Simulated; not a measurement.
**Screening in AlH3 (R-3c)**

Wanted: ε∞ of AlH3 (R-3c) from perturbation theory, a sum over states and the RPA step of G0W0, with cost.

Method: linear response on r2SCAN, plane waves, PAW.

Report form: the programs' logs are mostly left out.

## 1. The structure

Symmetry: R-3c, No. 167, trigonal system. The conventional cell has a = 4.449 Å, b = 4.449 Å, c = 11.804 Å, α = 90.00°, β = 90.00°, γ = 120.00°. Nearest to Al lie 6 H at 1.72 Å. H has 2 Al at 1.72 Å nearest. Farther neighbours are not listed.

The cell and positions come from the Crystallography Open Database and are kept as given unless a step says otherwise. The default PAW set here is soft_2. Its files were made with PBE.

## 2. Response to a homogeneous field

The response to a uniform field gives ε∞, a yardstick for the screening that GW builds on its mesh.

This step: dielectric response by perturbation theory, r2SCAN, plane waves, PAW.

The input, input.yaml:

```yaml
crystal:
  lattice:
    - [2.22465, 1.2844022764, 3.9345666667]
    - [-2.22465, 1.2844022764, 3.9345666667]
    - [0.0, -2.5688045527, 3.9345666667]
  atoms:
    - { symbol: Al, position: [0.0, 0.0, 0.0] }
    - { symbol: Al, position: [0.5, 0.5, 0.5] }
    - { symbol: H, position: [0.878, 0.622, 0.25] }
    - { symbol: H, position: [0.25, 0.878, 0.622] }
    - { symbol: H, position: [0.622, 0.25, 0.878] }
    - { symbol: H, position: [0.122, 0.378, 0.75] }
    - { symbol: H, position: [0.75, 0.122, 0.378] }
    - { symbol: H, position: [0.378, 0.75, 0.122] }
kpoints:
  mp_grid: { grid: [6, 6, 6] }
hamiltonian:
  xc: r2scan
scf:
  occupations: { method: fixed }
dielectric: {}
```

Run with:

```sh
$ dft run input.yaml --threads 3 --pin off --max-ram 64512MiB --backend cuda --events-out ev --progress --plain --runs-dir out --devices 1 --max-vram 24GiB  # rebuilt from the run's record
```

It took 22 s on 1 × NVIDIA H100 80GB HBM3 (shared by 3 runs) with 3 threads of AMD EPYC 7R13 (Zen 3), shared host; peak memory 2 GiB; 45 s of CPU time.

Numbers from this step:

```yaml
stated_error_of_eps_infinity: 0.01
```

One over ε∞ averages 0.24, near the quarter of exact exchange in PBE0.

High-frequency dielectric tensor:

```
4.05 0.00 0.00
0.00 4.05 0.00
0.00 0.00 4.20
```

Born effective charge (e), principal values of the symmetric part by kind of site:

```csv
atom,atoms with these values,low,middle,high,mean
Al1,2,2.63,2.63,2.81,2.69
H3,6,-1.43,-0.64,-0.62,-0.90
```

In full for H3:

```
-0.64  0.00  0.00
 0.00 -1.12 -0.40
 0.00 -0.39 -0.94
```

## 3. Independent-particle spectrum

The independent-particle spectrum shows where the oscillator strength lies, before excitons and local fields.

This step: independent-particle optics on r2SCAN, plane waves, PAW.

input.yaml: that of step 2 with these lines changed.

```diff
@@ -20,2 +20,4 @@
   occupations: { method: fixed }
-dielectric: {}
+  n_extra_bands: 46
+output:
+  optics: { e_range: [0, 25], de: 0.1, sigma: 0.2 }
```

Wall time 23 s (1 × NVIDIA H100 80GB HBM3 (shared by 3 runs) with 3 threads); peak memory 1.4 GiB; 47 s of CPU time.

This step gave:

```
ε∞ without local fields (xx, yy, zz)                                   : 4.058, 4.058, 4.167
electrons in the f-sum (xx, yy, zz)                                    : 11.98, 11.98, 11.97
bands in the explicit sum (the static value is completed to all bands) : 52
```

The sum gives ε∞ = 4.06 and 4.17 without local fields.

Independent particles, no local fields, Gaussian width 0.2 eV. ε₂ against photon energy; read off at these points:

```csv
photon energy (eV),xx=yy,zz
3.00,2.5e-4,8.6e-5
3.50,0.00351,0.00145
4.00,0.00964,0.00677
4.50,0.0301,0.0266
5.00,0.411,0.112
5.50,1.15,2.34
6.00,4.21,9.33
6.40,10.1,12.0
6.50,11.0,11.5
6.70,11.5,10.1
7.00,9.89,8.03
7.50,8.51,6.34
8.00,6.72,5.86
8.50,6.78,6.32
9.00,5.57,5.53
9.50,3.75,3.97
10.00,2.80,2.97
10.50,2.42,2.35
11.00,2.03,2.06
11.50,1.62,1.63
12.00,1.43,1.50
12.50,1.25,1.33
13.00,1.07,1.15
13.50,0.966,0.956
14.00,0.834,0.790
14.50,0.745,0.655
15.00,0.652,0.597
15.50,0.567,0.521
16.00,0.515,0.493
16.50,0.426,0.445
17.00,0.367,0.418
17.50,0.336,0.369
18.00,0.317,0.331
18.50,0.310,0.295
19.00,0.288,0.281
19.50,0.242,0.250
20.00,0.213,0.210
20.50,0.199,0.183
21.00,0.187,0.170
21.50,0.188,0.147
22.00,0.163,0.135
22.50,0.135,0.125
23.00,0.119,0.122
23.50,0.107,0.109
24.00,0.0992,0.0950
24.50,0.103,0.0908
25.00,0.0998,0.0969
```

Independent particles, no local fields, Gaussian width 0.2 eV. Loss function against photon energy; read off at these points:

```csv
photon energy (eV),xx=yy,zz
3.0,1.2e-5,3.7e-6
4.0,3.4e-4,2.1e-4
5.0,0.00807,0.00180
6.0,0.0284,0.0440
7.0,0.0958,0.124
8.0,0.149,0.168
9.0,0.156,0.170
10.0,0.245,0.229
11.0,0.327,0.337
12.0,0.470,0.476
13.0,0.641,0.579
14.0,0.861,0.823
15.0,1.20,1.32
16.0,1.70,1.88
17.0,2.71,2.39
17.7,2.93,2.77
18.0,2.71,2.80
19.0,2.47,2.45
20.0,1.82,1.99
21.0,1.19,1.24
22.0,0.943,0.736
23.0,0.548,0.519
24.0,0.361,0.349
25.0,0.316,0.295
```

## 4. RPA screening from the G0W0 run

G0W0 replaces the xc potential by the self-energy, built once from these orbitals. Only a window of levels is corrected, while the sums run over the empty bands that the input names.

This step: G0W0 on r2SCAN, plane waves, PAW.

input.yaml: that of step 3 with these lines changed.

```diff
@@ -15,3 +15,3 @@
 kpoints:
-  mp_grid: { grid: [6, 6, 6] }
+  mp_grid: { grid: [4, 4, 4] }
 hamiltonian:
@@ -20,4 +20,7 @@
   occupations: { method: fixed }
-  n_extra_bands: 46
-output:
-  optics: { e_range: [0, 25], de: 0.1, sigma: 0.2 }
+gw:
+  n_empty_bands: 605
+  ecut_chi: 250.0
+  qp_bands: [v2, c2]
+  qp_kpoints: band_edges
+  screening: { model: contour_deformation }
```

Wall time 17 s (1 × NVIDIA H100 80GB HBM3 (shared by 3 runs) with 3 threads); peak memory 2.2 GiB.

This step gave:

| Property | Result |
| --- | --- |
| bands summed | 611 |
| RPA ε∞ on this mesh (eigenvalues) | 3.648, 3.648, 3.800 |
| plane waves in the screening matrix | 587 |
| G0W0 gap on the mesh | 4.848 eV |
| k of the valence top | 0, -0.5, -0.5 |
| k of the conduction bottom | 0, 0, 0 |
| starting gap on the mesh | 2.965 eV |
| least direct G0W0 gap on the computed points | 4.958 eV |

The gap on the mesh goes from 2.97 eV to 4.85 eV, a correction of +1.88 eV. Between the two edge states, bare exchange in place of the xc potential would open the gap by 7.24 eV, and correlation takes back 5.37 eV.

Mean over the mesh in bins of 0.25 1/Å. Static inverse dielectric function, diagonal against length of q+G:

```csv
length of q+G (Å⁻¹),"static inverse dielectric function, diagonal"
0.45,0.315
0.78,0.387
1.06,0.457
1.24,0.503
1.50,0.566
1.77,0.626
2.01,0.674
2.25,0.718
2.50,0.759
2.75,0.798
3.00,0.833
3.25,0.865
3.50,0.893
3.74,0.915
4.00,0.933
4.50,0.957
4.75,0.965
5.01,0.972
5.25,0.977
5.50,0.981
5.75,0.984
6.01,0.987
6.25,0.989
6.50,0.990
6.75,0.992
7.00,0.993
7.25,0.995
7.50,0.996
7.76,0.997
7.99,0.997
```

## 5. The values together

Times are wall times on 1 × NVIDIA H100 80GB HBM3 (shared by 3 runs) with 3 threads of AMD EPYC 7R13 (Zen 3), shared host, good to a factor of about two.

```csv
method,mesh,"ε∞, low",middle,high,mean,time
perturbation theory (local fields and xc kernel),6×6×6 (response on 216 points),4.05,4.05,4.20,4.10,22 s
sum over states (no local fields),6×6×6,4.06,4.06,4.17,4.09,23 s
"RPA with local fields, on the GW mesh",4×4×4,3.65,3.65,3.80,3.70,17 s
```

## 6. Summary of results

```
perturbation theory (local fields and xc kernel) : 4.05, 4.05, 4.20
sum over states (no local fields)                : 4.06, 4.06, 4.17
RPA with local fields, on the GW mesh            : 3.65, 3.65, 3.80
```

In words: Mean Born effective charge: Al1 2.69, H3 -0.90 e. The ε₂ (xx=yy) has its highest peak at 6.7 eV. The loss function (xx=yy) has its highest peak at 17.7 eV. The sum without local fields gives 4.09 in the mean against 4.10 by perturbation theory. The RPA values on the 4×4×4 mesh average 0.90 times those of perturbation theory (means 3.70 and 4.10). Without the xc kernel RPA should lie a little lower, as the mean does. r2SCAN usually puts the gap too low, which tends to raise ε∞. Ions are clamped, so the lattice part of the static constant is not in these numbers.

[Paths, hosts, dates, memory and timing lines, banners, echoed tables and standing remarks are left out of the program output.]

[Logs are printed without paths, hosts, clocks, repeated set-up lines and the standing remarks that a program may print on its own settings, such as how far it seeks lower states.]

[Runs of the session that timed out or met a known fault of the program may be left out.]

[Cells called generated may have been cut or substituted from an entry of the Crystallography Open Database or the Materials Project.]

[Hosts, paths, dates, database ids (printed as entryN), source tags and the programs' standing remarks are cut or masked in the printed files.]
